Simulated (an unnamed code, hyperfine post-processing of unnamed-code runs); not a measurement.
# LiMnPO4: working out a paramagnetic 7Li shift

A spin-polarised calculation (DFT, PBEsol+U, plane-wave PAW, default files (PAW set soft_2), collinear spin, scalar-relativistic; the unnamed code) with all Mn moments parallel (S = 2.5 each) puts a spin density ρ↑ − ρ↓ of 0.002987 e/Å³, counted along the moments, at one Li nucleus (4 Mn through links of 105 to 111° (4)). Take g = 2, spin-only moments and Θ = 0 K (a pure Curie law); γ/2π of 7Li is 16.5483 MHz/T.

**Task.** Find the contact field, the hyperfine constant and the contact shift at 298 K and 270 K, supposing that the crystal is a paramagnet with these local moments at both.

1. A spin density ρ_s carries a moment density μB ρ_s, and the contact field is B_c = (2μ₀/3) μB ρ_s. For 1 e/Å³ that is 7.769 T, so B_c = 0.02321 T.

2. With H = A S·I summed over the ions, A = γB_c/(2πS) = 16.5483 × 0.02321 / 2.5 = 0.154 MHz.

3. In a field B0 the paramagnet reaches only a fraction of saturation, M/M_sat = g μB (S + 1) B0 / [3 k_B (T − Θ)]. At 298 K this is 5.2595e-03 per tesla, or 1.24 % at 2.35 T.

4. The shift is that fraction of B_c over B0, so B0 drops out: δ = 0.02321 × 5.2595e-03 × 10⁶ = 122 ppm at 298 K.

5. At 270 K it scales by (298 − Θ)/(270 − Θ) = 1.104, to 135 ppm.

6. The sign says that the spin at the nucleus is parallel to the Mn moments, as where half-filled orbitals delocalise onto the site. Over this level and the 2 others of the session's ladder with the same moment and an open gap (any hybrids aside), the field runs from 0.0118 to 0.0377 T. Orbital and pseudocontact parts are not included.

The run (unnamed code, SCF and fields at the nuclei, PBEsol+U, spin-polarised, LiMnPO4, 28 atoms, k-mesh 3×5×3, cutoff 420 eV) took 46 s on 4 threads of Intel Xeon Platinum 8488C (Sapphire Rapids), shared host.

[Hosts, paths, dates, database ids (printed as entryN), source tags and the programs' standing remarks are cut or masked in the printed files.]
